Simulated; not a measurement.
# MgO (Fm-3m): H_O, q = +1

One charge state (+1) of a hydrogen on a lattice site in MgO (Fm-3m), run in a cell of 64 host atoms with 1 O taken out and 1 H put in.

Calculated with an electronic-structure code; plane-wave PAW DFT, LDA; relaxation and single points of a defect supercell at fixed charge in a uniform background.

### 1. The structure

The cell holds 64 atoms: 32 Mg, 31 O and 1 H. Cell: a = 8.318 Å, b = 8.318 Å, c = 8.318 Å, α = 90.0°, β = 90.0°, γ = 90.0°. It derives from MgO (space group Fm-3m). Nearest the centre at fractional (0.250, 0.500, 0.500): H31 at 0.00 Å, Mg12 at 2.08 Å, Mg19 at 2.08 Å, Mg25 at 2.08 Å, Mg28 at 2.08 Å, Mg27 at 2.08 Å, Mg57 at 2.08 Å, O14 at 2.94 Å. The cell carries charge +1.

Structure file:

```xyz
64
Lattice="8.3183 0.0000 0.0000 0.0000 8.3183 0.0000 0.0000 0.0000 8.3183" Properties=species:S:1:pos:R:3 pbc="T T T"
Mg    0.0000    0.0000    0.0000
Mg    0.0000    2.0796    2.0796
Mg    2.0796    0.0000    2.0796
Mg    2.0796    2.0796    0.0000
O     0.0000    0.0000    2.0796
O     0.0000    2.0796    0.0000
O     2.0796    0.0000    0.0000
O     2.0796    2.0796    2.0796
Mg    0.0000    0.0000    4.1592
Mg    0.0000    2.0796    6.2388
Mg    2.0796    0.0000    6.2388
Mg    2.0796    2.0796    4.1592
O     0.0000    0.0000    6.2388
O     0.0000    2.0796    4.1592
O     2.0796    0.0000    4.1592
O     2.0796    2.0796    6.2388
Mg    0.0000    4.1592    0.0000
Mg    0.0000    6.2388    2.0796
Mg    2.0796    4.1592    2.0796
Mg    2.0796    6.2388    0.0000
O     0.0000    4.1592    2.0796
O     0.0000    6.2388    0.0000
O     2.0796    4.1592    0.0000
O     2.0796    6.2388    2.0796
Mg    0.0000    4.1592    4.1592
Mg    0.0000    6.2388    6.2388
Mg    2.0796    4.1592    6.2388
Mg    2.0796    6.2388    4.1592
O     0.0000    4.1592    6.2388
O     0.0000    6.2388    4.1592
H     2.0796    4.1592    4.1592
O     2.0796    6.2388    6.2388
Mg    4.1592    0.0000    0.0000
Mg    4.1592    2.0796    2.0796
Mg    6.2388    0.0000    2.0796
Mg    6.2388    2.0796    0.0000
O     4.1592    0.0000    2.0796
O     4.1592    2.0796    0.0000
O     6.2388    0.0000    0.0000
O     6.2388    2.0796    2.0796
Mg    4.1592    0.0000    4.1592
Mg    4.1592    2.0796    6.2388
Mg    6.2388    0.0000    6.2388
Mg    6.2388    2.0796    4.1592
O     4.1592    0.0000    6.2388
O     4.1592    2.0796    4.1592
O     6.2388    0.0000    4.1592
O     6.2388    2.0796    6.2388
Mg    4.1592    4.1592    0.0000
Mg    4.1592    6.2388    2.0796
Mg    6.2388    4.1592    2.0796
Mg    6.2388    6.2388    0.0000
O     4.1592    4.1592    2.0796
O     4.1592    6.2388    0.0000
O     6.2388    4.1592    0.0000
O     6.2388    6.2388    2.0796
Mg    4.1592    4.1592    4.1592
Mg    4.1592    6.2388    6.2388
Mg    6.2388    4.1592    6.2388
Mg    6.2388    6.2388    4.1592
O     4.1592    4.1592    6.2388
O     4.1592    6.2388    4.1592
O     6.2388    4.1592    4.1592
O     6.2388    6.2388    6.2388
```

Known beforehand: the electronic dielectric constant, 3.25, and the static one, 10.37, from a response run on this crystal (DFPT, PBEsol) at that run's own cell.

The cell's shortest repeat is 8.3 Å.

### 2. Relaxation, LDA

Random displacements of about 0.05 Å break the site symmetry at the start, so that the relaxation can reach a distorted minimum if there is one. Forces are taken at the zone centre alone. The cell holds 1 electron fewer than the neutral one, with a uniform background that keeps it neutral on the whole.

File qp1.relax_smeared/input.yaml:

```yaml
crystal:
  lattice:
    - [4.15917207, 0.0, 0.0]
    - [0.0, 4.15917207, 0.0]
    - [0.0, 0.0, 4.15917207]
  atoms:
    - { symbol: Mg, position: [0.0, 0.0, 0.0] }
    - { symbol: Mg, position: [0.0, 0.5, 0.5] }
    - { symbol: Mg, position: [0.5, 0.0, 0.5] }
    - { symbol: Mg, position: [0.5, 0.5, 0.0] }
    - { symbol: O, position: [0.0, 0.0, 0.5] }
    - { symbol: O, position: [0.0, 0.5, 0.0] }
    - { symbol: O, position: [0.5, 0.0, 0.0] }
    - { symbol: O, position: [0.5, 0.5, 0.5] }
  supercell: [2, 2, 2]
  defects: [{ substitution: { at: 30, symbol: H } }]
total_charge: 1
basis:
  ecutwfc: 420
  xc_grid: 2
hamiltonian:
  xc: lda
kpoints:
  mp_grid: { grid: [1, 1, 1] }
scf:
  occupations: { method: fermi_dirac, width: 0.01 }
  max_iter: 60
output:
  forces: true
  charged_corrections: { epsilon: 3.25, static_epsilon: 10.37 }
relax:
  f_tol: 0.01
  max_steps: 80
  random_displacement: { amplitude: 0.05, seed: 7 }
checkpoint:
  write: "../qp1.relax_smeared.run"
  compress: false
  write_wavefunctions: true
  write_every: 100000
```

Command:

```
dft run input.yaml --threads 4 --pin off --max-ram 7536MiB --backend cpu --events-out ev --progress --plain --runs-dir out
```

Numbers of over 12 decimals in the logs are rounded to 6 here.

The log of the run:

```text
[... repeated set-up lines and file paths are left out, and long positions are rounded to six places ...]
Engine: dft, x86_64-unknown-linux-gnu
Pseudopotentials: kind: paw
Pseudopotential: Mg, paw, valence charge 10, recommended cutoff 420 eV (normal), Mg.paw
Pseudopotential: O, paw, valence charge 6, recommended cutoff 420 eV (normal), O.paw
Pseudopotential: H, paw, valence charge 1, recommended cutoff 420 eV (normal), H.paw
Functional definition: SPW92
  exchange = slater_x
  correlation = pw_c
Crystal: 64 atoms, lattice volume = 575.587 Å³
Basis set: ecut = 420 eV, 11123 PW (Γ), exchange–correlation on 120×120×120 points (8 copies of the dense FFT grid, shifted against one another)
Bands: 317, of which v1, the nominal top of the filled ones, is band 253 counted from 1 (252 counted from 0)
Symmetry: 1 space group operations
k-points: 1
Non-local potential: Mg, projectors of the file, l = 0: 3, l = 1: 2, l = 2: 1
Non-local potential: O, projectors of the file, l = 0: 2, l = 1: 2, l = 2: 1
Non-local potential: H, projectors of the file, l = 0: 2, l = 1: 1
PAW form: soft (Blöchl's): semilocal exchange-correlation on the pseudo side does not see the compensation charge
PAW frozen core: Mg, regenerated for the run's functional, and the local potential with it (the file was generated under x = pbe(κ = 0.804, μ = 0.219515), c = pbe(β = 0.066725))
PAW frozen core: O, regenerated for the run's functional, and the local potential with it (the file was generated under x = pbe(κ = 0.804, μ = 0.219515), c = pbe(β = 0.066725))
PAW one-centre angular grid: Mg, 110 points (default); XC on 64 Gauss nodes
PAW one-centre angular grid: O, 110 points (default); XC on 64 Gauss nodes
PAW one-centre angular grid: H, 110 points (default); XC on 64 Gauss nodes
Initial density: superposition of atomic densities (neutral atoms scaled as one to the charged cell's electrons: chi_scale 0, normalization atom), corrected by the library's trained network
Initial wavefunctions: pseudopotential atomic-orbital guess
Functional: x = slater, c = lda
SCF iter   1: F=—  HF=-78189.085791 eV  |F-HF|=—  |Δ(HF+E_count)|=         —  Δρ=1.36e-2  dr2=1.18e0  ethr=1.77e-3  ⟨swp⟩=5.0  Hψ=1260  notcnv=0  defer=35
preconditioner: auto → Resta (q_TF=auto, 2.670 Å⁻¹)  ε∞=3.4  [insulator: Δε(μ)=5.054 eV  Ē_g=15.657 eV  σ=0.010 eV  W_gap=1.00  n_scr=178 (ndim 8)  ℏωp=24.5 eV  f_vac=0.000  D(μ)=0.00/eV (n_scr^D=0)  ε∞_Penn≈3.4]
SCF iter   2: F=—  HF=-78188.717074 eV  |F-HF|=—  |Δ(HF+E_count)|=   3.69e-1  Δρ=5.39e-3  dr2=2.63e-1  ethr=2.34e-4  ⟨swp⟩=3.0  Hψ=472  notcnv=0  defer=60
SCF iter   3: F=—  HF=-78188.615823 eV  |F-HF|=—  |Δ(HF+E_count)|=   1.01e-1  Δρ=1.42e-3  dr2=1.97e-2  ethr=5.20e-5  ⟨swp⟩=2.0  Hψ=385  notcnv=0  defer=60
SCF iter   4: F=—  HF=-78188.607595 eV  |F-HF|=—  |Δ(HF+E_count)|=   8.23e-3  Δρ=2.98e-4  dr2=5.05e-4  ethr=3.90e-6  ⟨swp⟩=2.0  Hψ=463  notcnv=0  defer=60
SCF iter   5: F=—  HF=-78188.608425 eV  |F-HF|=—  |Δ(HF+E_count)|=   8.31e-4  Δρ=1.08e-4  dr2=8.41e-5  ethr=9.99e-8  ⟨swp⟩=2.0  Hψ=510  notcnv=0  defer=60
SCF iter   6: F=—  HF=-78188.608395 eV  |F-HF|=—  |Δ(HF+E_count)|=   3.00e-5  Δρ=1.90e-5  dr2=3.45e-6  ethr=1.66e-8  ⟨swp⟩=2.0  Hψ=510  notcnv=0  defer=60
SCF iter   7: F=-78188.608394 eV  HF=-78188.608394 eV  |F-HF|=1.07e-7  |Δ(HF+E_count)|=   1.28e-6  Δρ=5.03e-6  dr2=1.28e-7  ethr=4.94e-10  ⟨swp⟩=4.0  Hψ=858  notcnv=0
SCF 1 converged in 7 iterations: F = -78188.608394 eV  dr2 = 1.28e-7
  greatest PAW one-centre occupation: 1.001 electrons in one spin orbital (limit 2), on the Mg atom at site 42 (counted from 0), in its partial waves of l = 1
relax step   1: F+E_penalty+E_count = -78188.60839380 eV  Δ(F+E_penalty+E_count) = +0.000e0 eV  max|allowed force component| = 2.081e0 eV/Å  Δτ_max = 0.0000 Å  (7 SCF iters, dr2 threshold 2.50e-6 eV, accepted)
[... the SCF cycles and remarks between the steps are left out from here to the last step ...]
relax step   2: F+E_penalty+E_count = -78189.76107338 eV  Δ(F+E_penalty+E_count) = -1.153e0 eV  max|allowed force component| = 6.938e-1 eV/Å  Δτ_max = 0.0932 Å  (5 SCF iters, dr2 threshold 1.00e-4 eV, accepted)
relax step   3: F+E_penalty+E_count = -78190.21695418 eV  Δ(F+E_penalty+E_count) = -4.559e-1 eV  max|allowed force component| = 5.039e-2 eV/Å  Δτ_max = 0.0542 Å  (5 SCF iters, dr2 threshold 3.01e-5 eV, accepted)
relax step   4: F+E_penalty+E_count = -78190.21792853 eV  Δ(F+E_penalty+E_count) = -9.744e-4 eV  max|allowed force component| = 3.167e-3 eV/Å  Δτ_max = 0.0035 Å  (5 SCF iters, dr2 threshold 1.59e-7 eV, accepted)
iter 1 solved again at ethr=2.96e-11 eV; its pass at ethr=3.10e-3 eV (dr2=1.50e-7 eV) is discarded
SCF iter   1: F=—  HF=-78190.217929 eV  |F-HF|=—  |Δ(HF+E_count)|=         —  Δρ=6.05e-6  dr2=1.46e-7  ethr=2.96e-11  ⟨swp⟩=1.0  Hψ=880  notcnv=0  defer=60
SCF iter   2: F=-78190.217929 eV  HF=-78190.217929 eV  |F-HF|=2.97e-9  |Δ(HF+E_count)|=   3.70e-8  Δρ=1.38e-6  dr2=8.04e-9  ethr=1.98e-11  ⟨swp⟩=2.0  Hψ=921  notcnv=0
SCF 5 converged in 2 iterations: F = -78190.217929 eV  dr2 = 8.04e-9
relax step   5: F+E_penalty+E_count = -78190.21792862 eV  Δ(F+E_penalty+E_count) = -8.169e-8 eV  max|allowed force component| = 3.146e-3 eV/Å  Δτ_max = 0.0000 Å  (2 SCF iters, accepted)
NSCF: frozen V_eff on 1 k-points
the band table was solved once a step of the walk had ended and its energy, with any forces and stress, was formed, with the checks that follow a solve (1107 applications of the Hamiltonian). They found nothing against the state; [...]
SCF converged after 2 iterations
Free energy (F): -78190.217929 eV
Harris-Foulkes:  -78190.217929 eV  (|F-HF|=2.97e-9)
Internal energy: -78190.217929 eV  (E = F + TS)
E sigma→0 (E₀):  -78190.217929 eV
Fermi energy:    10.762873 eV
--- Per-component energies (eV) ---
  E_band       = -9255.812033
  E_kinetic    = 8009.464747
  E_local      = -50806.370555  (includes V_loc(G=0)·N_el)
  E_nonlocal   = 4609.006840
  E_hartree    = 17576.590981
  E_xc         = -3254.705366
  E_vxc        = -4201.336832  (∫ρ·V_xc dr)
  E_paw        = -13228.670704  (= ΣΔE_a)
  E_vpaw       = -2019.839190  (= ΣTr[D̂ρ^β])
  E_aug_tail   = 0.080559  (compensation charges beyond the density's cutoff)
  E_ewald      = -41103.434336
  E_core_change = 7.819905  (= ΣΔE_core)
  E_smearing   = -0.000000  (= −TS)
  E_closure    = -0.000000  (closes the sum)
  E_deformation_potential = 18.942950  (in the stress; not in F)
  Σ components = -78190.217929   (vs F -78190.217929, Δ=0.00e0)
--- Forces (eV/Å), atoms counted from 1 ---
  atom   1  Mg    -0.00015700    -0.00016405     0.00052685
  atom   2  Mg    -0.00081659    -0.00044618    -0.00077432
  [... 9 atoms left out ...]
  atom  12  Mg    -0.00047641     0.00257679     0.00007641
  [... 1 atom left out ...]
  atom  14  O      0.00114356     0.00102037    -0.00003573
  [... 4 atoms left out ...]
  atom  19  Mg     0.00100921     0.00013294     0.00286844
  [... 4 atoms left out ...]
  atom  24  O     -0.00045817    -0.00101395     0.00095353
  atom  25  Mg     0.00314614    -0.00004649     0.00023346
  [... 1 atom left out ...]
  atom  27  Mg     0.00040974     0.00014340    -0.00296527
  atom  28  Mg    -0.00035130    -0.00299922    -0.00000983
  [... 1 atom left out ...]
  atom  30  O      0.00123457    -0.00119892    -0.00014402
  atom  31  H     -0.00029832     0.00000593    -0.00003224
  [... 25 atoms left out ...]
  atom  57  Mg    -0.00281479     0.00010587    -0.00024300
  [... 7 atoms left out ...]
  max |Σ_I F_I| component: 2.49e-5 eV/Å
--- Charged-cell corrections in eV (Makov–Payne, q = +1.000 e, ε = 10.370) ---
  F (periodic)     = -78190.217929  (uncorrected; the corrections below are reported, never added to it)
  E_corr1          = +0.236816  (monopole, q²α_M/2εL)
  F Makov-Payne    = -78189.981113  (F + E_corr1; no measured alignment; for a localised charge, not one spread in a band: unchecked)
  no potential alignment in this run, which stands beside a crystal: run the host's input off dft write-host-input, and read the two finished runs by dft place-levels (neither reads a slab, a wire or a sheet, whose cell leaves a vacuum)
--- Band table (eV) ---
  k-point 0: bands = ["-63.3866", "-63.3844", "-63.3843", "-63.3843", [... 309 left out ...] "20.4503", "20.4503", "20.4504", "20.5794"]
--- Relaxed structure (5 steps of the walk, 5 accepted, 0 SCFs on fresh bases) ---
  F+E_penalty+E_count = -78190.21792862 eV   max|allowed force component| = 3.146e-3 eV/Å
  atoms:
    - { symbol: Mg, position: [-0.000107, -0.000647, -0.000107] }
    - { symbol: Mg, position: [0.000389, 0.249230, 0.249782] }
    [... 9 atoms left out ...]
    - { symbol: Mg, position: [0.250515, 0.238793, 0.499899] }
    [... 1 atom left out ...]
    - { symbol: O, position: [0.003308, 0.252152, 0.499898] }
    [... 4 atoms left out ...]
    - { symbol: Mg, position: [0.250494, 0.499349, 0.239337] }
    [... 4 atoms left out ...]
    - { symbol: O, position: [0.250509, 0.746552, 0.252703] }
    - { symbol: Mg, position: [-0.010060, 0.499352, 0.499896] }
    [... 1 atom left out ...]
    - { symbol: Mg, position: [0.250502, 0.499351, 0.760466] }
    - { symbol: Mg, position: [0.250513, 0.759918, 0.499902] }
    [... 1 atom left out ...]
    - { symbol: O, position: [0.003304, 0.746556, 0.499899] }
    - { symbol: H, position: [0.250519, 0.499350, 0.499901] }
    [... 25 atoms left out ...]
    - { symbol: Mg, position: [0.511071, 0.499350, 0.499906] }
    [... 7 atoms left out ...]
```

Wall time 10 s (4 threads of Intel Xeon Platinum 8488C (Sapphire Rapids), shared host); peak memory 0.94 GiB; 34 s of CPU time.

Relaxation path:

```csv
step,energy less that of the first step (eV),largest force component (eV/Å)
1,0.0000,2.0812
2,-1.1527,0.6938
3,-1.6086,0.0504
4,-1.6095,0.0032
5,-1.6095,0.0031
```

The atoms that moved most (Å, from the sites as typed, ahead of the random displacement, the mean shift of all atoms taken out):

```csv
atom,dx,dy,dz,length
Mg27,0.000,0.000,0.088,0.088
Mg25,-0.088,0.000,0.000,0.088
Mg28,0.000,0.088,0.000,0.088
Mg57,0.088,0.000,0.000,0.088
Mg19,0.000,0.000,-0.088,0.088
Mg12,0.000,-0.088,0.000,0.088
O24,0.000,-0.023,0.023,0.033
O14,0.023,0.023,0.000,0.033
```

The largest force component ends at 0.0031 eV/Å, within the tolerance of 0.01 eV/Å. The energy fell by 1.61 eV, counted from the randomly displaced start.

Neighbours of H31 at the end:

```csv
atom,distance (Å)
Mg57,2.167
Mg12,2.167
Mg19,2.167
Mg27,2.167
Mg28,2.167
Mg25,2.168
O53,2.908
O61,2.908
O24,2.908
O46,2.908
O62,2.908
O16,2.908
O32,2.908
O14,2.908
O8,2.908
O29,2.908
```

(Part 1 of 2 ends here.)

[Logs are printed without paths, hosts, clocks, repeated set-up lines and the standing remarks that a program may print on its own settings, such as how far it seeks lower states.]

[Hosts, paths, dates, database ids (printed as entryN), source tags and the programs' standing remarks are cut or masked in the printed files.]

[A defect's name tells the site on which it was built; relaxed atoms can leave that site.]

[For some hosts the program warned that the k-mesh of the response run may be too coarse for force constants and the static dielectric constant; such warnings are not shown here.]
